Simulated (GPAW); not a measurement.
## InP: what the settings do to the optical spectrum

Aim: to see which settings the spectrum of InP depends on, and what each costs. The cell comes from an older database entry, whose edges can differ from later determinations, mostly by under a per cent.

Main program and level: GPAW 26.7.0; DFT, PBE, plane-wave PAW (GPAW data sets), scalar-relativistic, RPA, optical limit.

The database entry behind the starting cell differs from later determinations by our own check (0.1 to 0.3 % short, probably kX units), so it need not match the best structure at ambient conditions.

## 1. The starting structure

It takes space group F-43m (No. 216, cubic). The conventional cell has a = 5.861 Å, b = 5.861 Å, c = 5.861 Å, α = 90.00°, β = 90.00°, γ = 90.00°. Nearest to In lie 4 P at 2.54 Å. Nearest to P lie 4 In at 2.54 Å. Farther neighbours are not listed.

Coordinates:

```
In P
1.0
     0.00000    2.93050    2.93050
     2.93050    0.00000    2.93050
     2.93050    2.93050    0.00000
In P
1 1
Cartesian
  0.0000 0.0000 0.0000
  4.3957 4.3957 4.3957
```

## 2. Bands for the response

At the fixed density, many empty bands are solved on the mesh of the response, since the spectrum sums over them.

This step: DFT, PBE, plane-wave PAW (GPAW data sets), scalar-relativistic, bands at fixed density (GPAW 26.7.0).

nscf.py

```python
from ase.dft.bandgap import bandgap
from gpaw import GPAW, FermiDirac

calc = GPAW('gs.gpw').fixed_density(kpts={'size': (12, 12, 12), 'gamma': True}, nbands=44, convergence={'bands': 38},
                                    occupations=FermiDirac(0.001), txt='nscf.txt')
print('gap (eV)', bandgap(calc, output=None)[0])
print('direct gap (eV)', bandgap(calc, direct=True, output=None)[0])
print('top band over the Fermi level (eV)', min(calc.get_eigenvalues(kpt=k)[37] for k in range(len(calc.get_ibz_k_points()))) - calc.get_fermi_level())
calc.write('full.gpw', mode='all')
```

Run with:

```bash
OMP_NUM_THREADS=1 python nscf.py
```

Numbers of over 12 decimals in the logs are rounded to 6 here.

Output:

```text
Diagonalizing LCAO Hamiltonian
Converting LCAO to pw mode
convergence criteria:
- Maximum integral of absolute [eigenst]ate change: 4e-08 eV^2 / valence electron
maximum number of iterations: 150

SCF iterations
|iter     |      energy | eigst |  dens |
|iter:   1||             | +3.73 |       |
|iter:   2||             | +2.25 |       |
|iter:   3||             | +1.28 |       |
[...]
|iter:  13||             | -6.70 |       |
|iter:  14||             | -7.27 |       |
|iter:  15||             | -7.77c|       |
SCF steps: 15
  __  _  _
 | _ |_)|_||  |
 |__||  | ||/\| - 26.7.0

Versions:
  Python: 3.12.14
  ASE:    3.29.0
  Numpy:  2.5.5
  Scipy:  1.18.1
  Libxc:  7.0.0

Input parameters:
  mode=PW(ecut=550.0),
  convergence={'bands': 38},
  gpts=array([24, 24, 24]),
  kpts=MonkhorstPack(size=(12, 12, 12), gamma=True),
  maxiter=150,
  nbands=44,
  occupations=Occupations(name='fermi-dirac', width=0.001, fixmagmom=False),
  parallel={},
  xc=XC(name='PBE')

--- standard output ---
gap (eV) 0.710206
direct gap (eV) 0.710206
top band over the Fermi level (eV) 31.822789
```

Wall time 2.1 min (1 thread of Arm Neoverse V1, shared host); peak memory 0.25 GiB.

Read-outs, printed or worked out from the files:

* gap on the k-mesh: 0.7102 eV
* direct gap on the mesh: 0.7102 eV

## 3. Dielectric function, RPA

Local fields let the induced charge screen the field inside the cell, which as a rule lowers ε, most along directions where the density is uneven.

This step: DFT, PBE, plane-wave PAW (GPAW data sets), scalar-relativistic, RPA, optical limit (GPAW 26.7.0).

df.py

```python
from gpaw.response.df import DielectricFunction

df = DielectricFunction('full.gpw', frequencies={'type': 'nonlinear', 'domega0': 0.03, 'omega2': 8},
                        ecut=70,
                        eta=0.12,
                        nbands=38,
                        txt='df.txt')
for direction in ['x']:
    df.get_dielectric_function(xc='RPA', direction=direction, filename=f'df_{direction}.csv')
```

Run with:

```bash
OMP_NUM_THREADS=1 python df.py
```

Output:

```text
Using integrator: PointIntegrator
NonLinearFrequencyDescriptor(from 0.000 to 49.845 eV, 465 points)
Nonperiodic BCs:  [False False False]
Using integrator: PointIntegrator
NonLinearFrequencyDescriptor(from 0.000 to 49.845 eV, 465 points)
Nonperiodic BCs:  [False False False]

Calculating chi0 body with:
    Ground state adapter containing:
    Number of spins: 1
    Number of kpoints: 1728
    Number of irreducible kpoints: 72
    Number of completely occupied states: 9
    Number of partially occupied states: 9

    Linear response parametrization:
    q_c: [0.0, 0.0, 0.0]
[...]
Calculating chi0 optical extensions with:
    Ground state adapter containing:
    Number of spins: 1
    Number of kpoints: 1728
    Number of irreducible kpoints: 72
    Number of completely occupied states: 9
    Number of partially occupied states: 9

    Linear response parametrization:
    Number of frequency points: 465
    Planewave cutoff: 70.0
    Number of bands: 38
    Number of planewaves: 59
    Broadening (eta): 0.12
Integrating chi0 head and wings.

Symmetries of q_c:
    Direct symmetries (Uq -> q): 24
    Indirect symmetries (TUq -> q): 24
In total 48 allowed symmetries.

72 groups of equivalent kpoints. 95.833333% reduction.

Integral kind: spectral function wings
```

Elapsed: 17 s, on 1 thread; peak memory 0.3 GiB.

Read-outs, printed or worked out from the files:

```
electronic dielectric constant ε∞, mean over x, y and z (by symmetry where fewer were run) : 11.00
```

The Im ε, E ∥ x has structure finer than the step of the table below, so its rows give means over 0.5 eV, whole bins alone (the curve runs from 0 to 14.0 eV). Peaks (eV: height): 0.72: 3.41, 2.47: 10.1, 3.10: 11.1, 4.29: 16.9.

Sum at mesh points, not converged in k; values under the direct gap are tails of Lorentzian lines. The Im ε, E ∥ x by photon energy; means over each step:

| photon energy (eV) | Im ε, E ∥ x |
| --- | --- |
| 0.5 | 1.38 |
| 1.0 | 1.32 |
| 1.5 | 2.56 |
| 2.0 | 3.91 |
| 2.5 | 8.02 |
| 3.0 | 9.01 |
| 3.5 | 8.19 |
| 4.0 | 12.5 |
| 4.5 | 14.9 |
| 5.0 | 11.2 |
| 5.5 | 7.38 |
| 6.0 | 6.91 |
| 6.5 | 5.91 |
| 7.0 | 3.83 |
| 7.5 | 3.01 |
| 8.0 | 2.60 |
| 8.5 | 2.30 |
| 9.0 | 1.70 |
| 9.5 | 1.45 |
| 10.0 | 1.44 |
| 10.5 | 1.08 |
| 11.0 | 0.852 |
| 11.5 | 0.736 |
| 12.0 | 0.593 |
| 12.5 | 0.524 |
| 13.0 | 0.561 |
| 13.5 | 0.467 |

## 4. Scissors of 0.25 eV

A scissors shift moves all empty bands up rigidly, as a cheap stand-in for the quasiparticle correction.

Changes to df.py since step 3:

```diff
@@ -6,2 +6,3 @@
                         nbands=38,
+                        eshift=0.25,
                         txt='df.txt')
```

Run with:

```bash
OMP_NUM_THREADS=1 python df.py
```

Output:

```text
Using integrator: PointIntegrator
NonLinearFrequencyDescriptor(from 0.000 to 49.845 eV, 465 points)
Nonperiodic BCs:  [False False False]
Using integrator: PointIntegrator
NonLinearFrequencyDescriptor(from 0.000 to 49.845 eV, 465 points)
Nonperiodic BCs:  [False False False]

Calculating chi0 body with:
    Ground state adapter containing:
    Number of spins: 1
    Number of kpoints: 1728
    Number of irreducible kpoints: 72
    Number of completely occupied states: 9
    Number of partially occupied states: 9

    Linear response parametrization:
    q_c: [0.0, 0.0, 0.0]
[...]
Calculating chi0 optical extensions with:
    Ground state adapter containing:
    Number of spins: 1
    Number of kpoints: 1728
    Number of irreducible kpoints: 72
    Number of completely occupied states: 9
    Number of partially occupied states: 9

    Linear response parametrization:
    Number of frequency points: 465
    Planewave cutoff: 70.0
    Number of bands: 38
    Number of planewaves: 59
    Broadening (eta): 0.12
Integrating chi0 head and wings.

Symmetries of q_c:
    Direct symmetries (Uq -> q): 24
    Indirect symmetries (TUq -> q): 24
In total 48 allowed symmetries.

72 groups of equivalent kpoints. 95.833333% reduction.

Integral kind: spectral function wings
```

Run time: 16 s. Hardware: 1 thread; peak memory 0.3 GiB.

This step gave:

| Item | Value |
| --- | --- |
| electronic dielectric constant ε∞, mean over x, y and z (by symmetry where fewer were run) | 10.16 |

The Im ε has structure finer than the step of the table below, so its rows give means over 0.5 eV, whole bins alone (the curve runs from 0 to 14.0 eV). Peaks (eV: height): base run 0.72: 3.41, 2.47: 10.1, 3.10: 11.1, 4.29: 16.9; scissors of 0.25 eV 0.98: 3.37, 2.74: 9.96, 3.38: 11.1, 4.56: 17.0.

The runs together. Im ε against photon energy; means over each step:

| photon energy (eV) | base run | scissors of 0.25 eV |
| --- | --- | --- |
| 0.5 | 1.38 | 0.351 |
| 1.0 | 1.32 | 2.01 |
| 1.5 | 2.56 | 1.89 |
| 2.0 | 3.91 | 2.88 |
| 2.5 | 8.02 | 6.16 |
| 3.0 | 9.01 | 8.11 |
| 3.5 | 8.19 | 8.88 |
| 4.0 | 12.5 | 9.77 |
| 4.5 | 14.9 | 14.9 |
| 5.0 | 11.2 | 14.0 |
| 5.5 | 7.38 | 8.10 |
| 6.0 | 6.91 | 7.08 |
| 6.5 | 5.91 | 7.10 |
| 7.0 | 3.83 | 4.36 |
| 7.5 | 3.01 | 3.46 |
| 8.0 | 2.60 | 2.72 |
| 8.5 | 2.30 | 2.44 |
| 9.0 | 1.70 | 2.12 |
| 9.5 | 1.45 | 1.48 |
| 10.0 | 1.44 | 1.52 |
| 10.5 | 1.08 | 1.24 |
| 11.0 | 0.852 | 0.953 |
| 11.5 | 0.736 | 0.830 |
| 12.0 | 0.593 | 0.629 |
| 12.5 | 0.524 | 0.559 |
| 13.0 | 0.561 | 0.537 |
| 13.5 | 0.467 | 0.533 |

ε∞ goes from 11.0 to 10.2, at about the same cost with the bands' step included (this step alone took 16 s, against 17 s).

## 5. Scissors of 0.5 eV

The gap is opened by hand; the transitions move up and the static response falls.

Changes to df.py since step 4:

```diff
@@ -6,3 +6,3 @@
                         nbands=38,
-                        eshift=0.25,
+                        eshift=0.5,
                         txt='df.txt')
```

Run with:

```bash
OMP_NUM_THREADS=1 python df.py
```

Output:

```text
Using integrator: PointIntegrator
NonLinearFrequencyDescriptor(from 0.000 to 49.845 eV, 465 points)
Nonperiodic BCs:  [False False False]
Using integrator: PointIntegrator
NonLinearFrequencyDescriptor(from 0.000 to 49.845 eV, 465 points)
Nonperiodic BCs:  [False False False]

Calculating chi0 body with:
    Ground state adapter containing:
    Number of spins: 1
    Number of kpoints: 1728
    Number of irreducible kpoints: 72
    Number of completely occupied states: 9
    Number of partially occupied states: 9

    Linear response parametrization:
    q_c: [0.0, 0.0, 0.0]
[...]
Calculating chi0 optical extensions with:
    Ground state adapter containing:
    Number of spins: 1
    Number of kpoints: 1728
    Number of irreducible kpoints: 72
    Number of completely occupied states: 9
    Number of partially occupied states: 9

    Linear response parametrization:
    Number of frequency points: 465
    Planewave cutoff: 70.0
    Number of bands: 38
    Number of planewaves: 59
    Broadening (eta): 0.12
Integrating chi0 head and wings.

Symmetries of q_c:
    Direct symmetries (Uq -> q): 24
    Indirect symmetries (TUq -> q): 24
In total 48 allowed symmetries.

72 groups of equivalent kpoints. 95.833333% reduction.

Integral kind: spectral function wings
```

The job ended after 16 s (1 thread; peak memory 0.3 GiB).

This step gave:

```
electronic dielectric constant ε∞, mean over x, y and z (by symmetry where fewer were run) : 9.502
```

The Im ε has structure finer than the step of the table below, so its rows give means over 0.5 eV, whole bins alone (the curve runs from 0 to 14.0 eV). Peaks (eV: height): base run 0.72: 3.41, 2.47: 10.1, 3.10: 11.1, 4.29: 16.9; scissors of 0.5 eV 1.21: 3.48, 2.98: 10.1, 3.59: 11.1, 4.79: 16.9.

The runs together. Table of Im ε by photon energy; means over each step:

| photon energy (eV) | base run | scissors of 0.5 eV |
| --- | --- | --- |
| 0.5 | 1.38 | 0.157 |
| 1.0 | 1.32 | 1.45 |
| 1.5 | 2.56 | 1.37 |
| 2.0 | 3.91 | 2.59 |
| 2.5 | 8.02 | 3.94 |
| 3.0 | 9.01 | 8.05 |
| 3.5 | 8.19 | 9.05 |
| 4.0 | 12.5 | 8.22 |
| 4.5 | 14.9 | 12.6 |
| 5.0 | 11.2 | 14.9 |
| 5.5 | 7.38 | 11.3 |
| 6.0 | 6.91 | 7.41 |
| 6.5 | 5.91 | 6.95 |
| 7.0 | 3.83 | 5.96 |
| 7.5 | 3.01 | 3.86 |
| 8.0 | 2.60 | 3.04 |
| 8.5 | 2.30 | 2.63 |
| 9.0 | 1.70 | 2.33 |
| 9.5 | 1.45 | 1.72 |
| 10.0 | 1.44 | 1.46 |
| 10.5 | 1.08 | 1.46 |
| 11.0 | 0.852 | 1.09 |
| 11.5 | 0.736 | 0.862 |
| 12.0 | 0.593 | 0.746 |
| 12.5 | 0.524 | 0.602 |
| 13.0 | 0.561 | 0.531 |
| 13.5 | 0.467 | 0.568 |

ε∞ goes from 11.0 to 9.50, at about the same cost with the bands' step included (this step alone took 16 s, against 17 s).

## 6. Scissors of 0.75 eV

Changes to df.py since step 5:

```diff
@@ -6,3 +6,3 @@
                         nbands=38,
-                        eshift=0.5,
+                        eshift=0.75,
                         txt='df.txt')
```

Run with:

```bash
OMP_NUM_THREADS=1 python df.py
```

Output:

```text
Using integrator: PointIntegrator
NonLinearFrequencyDescriptor(from 0.000 to 49.845 eV, 465 points)
Nonperiodic BCs:  [False False False]
Using integrator: PointIntegrator
NonLinearFrequencyDescriptor(from 0.000 to 49.845 eV, 465 points)
Nonperiodic BCs:  [False False False]

Calculating chi0 body with:
    Ground state adapter containing:
    Number of spins: 1
    Number of kpoints: 1728
    Number of irreducible kpoints: 72
    Number of completely occupied states: 9
    Number of partially occupied states: 9

    Linear response parametrization:
    q_c: [0.0, 0.0, 0.0]
[...]
Calculating chi0 optical extensions with:
    Ground state adapter containing:
    Number of spins: 1
    Number of kpoints: 1728
    Number of irreducible kpoints: 72
    Number of completely occupied states: 9
    Number of partially occupied states: 9

    Linear response parametrization:
    Number of frequency points: 465
    Planewave cutoff: 70.0
    Number of bands: 38
    Number of planewaves: 59
    Broadening (eta): 0.12
Integrating chi0 head and wings.

Symmetries of q_c:
    Direct symmetries (Uq -> q): 24
    Indirect symmetries (TUq -> q): 24
In total 48 allowed symmetries.

72 groups of equivalent kpoints. 95.833333% reduction.

Integral kind: spectral function wings
```

The job ended after 16 s (1 thread; peak memory 0.3 GiB).

Numbers from this step:

- electronic dielectric constant ε∞, mean over x, y and z (by symmetry where fewer were run): 8.963
- main peak of Im epsilon, first axis: 5.052 eV

The Im ε has structure finer than the step of the table below, so its rows give means over 0.5 eV, whole bins alone (the curve runs from 0 to 14.0 eV). Peaks (eV: height): base run 0.72: 3.41, 2.47: 10.1, 3.10: 11.1, 4.29: 16.9; scissors of 0.75 eV 1.45: 3.43, 3.22: 10.1, 3.85: 11.1, 5.03: 16.8.

The runs together. The Im ε by photon energy; means over each step:

| photon energy (eV) | base run | scissors of 0.75 eV |
| --- | --- | --- |
| 0.5 | 1.38 | 0.0963 |
| 1.0 | 1.32 | 0.403 |
| 1.5 | 2.56 | 2.04 |
| 2.0 | 3.91 | 1.92 |
| 2.5 | 8.02 | 2.90 |
| 3.0 | 9.01 | 6.19 |
| 3.5 | 8.19 | 8.13 |
| 4.0 | 12.5 | 8.91 |
| 4.5 | 14.9 | 9.81 |
| 5.0 | 11.2 | 14.9 |
| 5.5 | 7.38 | 14.1 |
| 6.0 | 6.91 | 8.14 |
| 6.5 | 5.91 | 7.12 |
| 7.0 | 3.83 | 7.13 |
| 7.5 | 3.01 | 4.39 |
| 8.0 | 2.60 | 3.49 |
| 8.5 | 2.30 | 2.75 |
| 9.0 | 1.70 | 2.47 |
| 9.5 | 1.45 | 2.14 |
| 10.0 | 1.44 | 1.49 |
| 10.5 | 1.08 | 1.53 |
| 11.0 | 0.852 | 1.25 |
| 11.5 | 0.736 | 0.964 |
| 12.0 | 0.593 | 0.841 |
| 12.5 | 0.524 | 0.637 |
| 13.0 | 0.561 | 0.566 |
| 13.5 | 0.467 | 0.544 |

ε∞ goes from 11.0 to 8.96, at about the same cost with the bands' step included (this step alone took 16 s, against 17 s).

## 7. Scissors of 1 eV

Changes to df.py since step 6:

```diff
@@ -6,3 +6,3 @@
                         nbands=38,
-                        eshift=0.75,
+                        eshift=1,
                         txt='df.txt')
```

Run with:

```bash
OMP_NUM_THREADS=1 python df.py
```

Output:

```text
Using integrator: PointIntegrator
NonLinearFrequencyDescriptor(from 0.000 to 49.845 eV, 465 points)
Nonperiodic BCs:  [False False False]
Using integrator: PointIntegrator
NonLinearFrequencyDescriptor(from 0.000 to 49.845 eV, 465 points)
Nonperiodic BCs:  [False False False]

Calculating chi0 body with:
    Ground state adapter containing:
    Number of spins: 1
    Number of kpoints: 1728
    Number of irreducible kpoints: 72
    Number of completely occupied states: 9
    Number of partially occupied states: 9

    Linear response parametrization:
    q_c: [0.0, 0.0, 0.0]
[...]
Calculating chi0 optical extensions with:
    Ground state adapter containing:
    Number of spins: 1
    Number of kpoints: 1728
    Number of irreducible kpoints: 72
    Number of completely occupied states: 9
    Number of partially occupied states: 9

    Linear response parametrization:
    Number of frequency points: 465
    Planewave cutoff: 70.0
    Number of bands: 38
    Number of planewaves: 59
    Broadening (eta): 0.12
Integrating chi0 head and wings.

Symmetries of q_c:
    Direct symmetries (Uq -> q): 24
    Indirect symmetries (TUq -> q): 24
In total 48 allowed symmetries.

72 groups of equivalent kpoints. 95.833333% reduction.

Integral kind: spectral function wings
```

The job ended after 16 s (1 thread; peak memory 0.3 GiB).

Read-outs, printed or worked out from the files:

| Property | Result |
| --- | --- |
| electronic dielectric constant ε∞, mean over x, y and z (by symmetry where fewer were run) | 8.507 |
| main peak of Im epsilon, first axis | 5.303 eV |

(Continued in part 2 of 2.)

[Machine, clock and banner lines and Python warnings are left out of the logs.]

[Logs are printed without paths, hosts, clocks, repeated set-up lines and the standing remarks that a program may print on its own settings, such as how far it seeks lower states.]

[Hosts, paths, dates, database ids (printed as entryN), source tags and the programs' standing remarks are cut or masked in the printed files.]
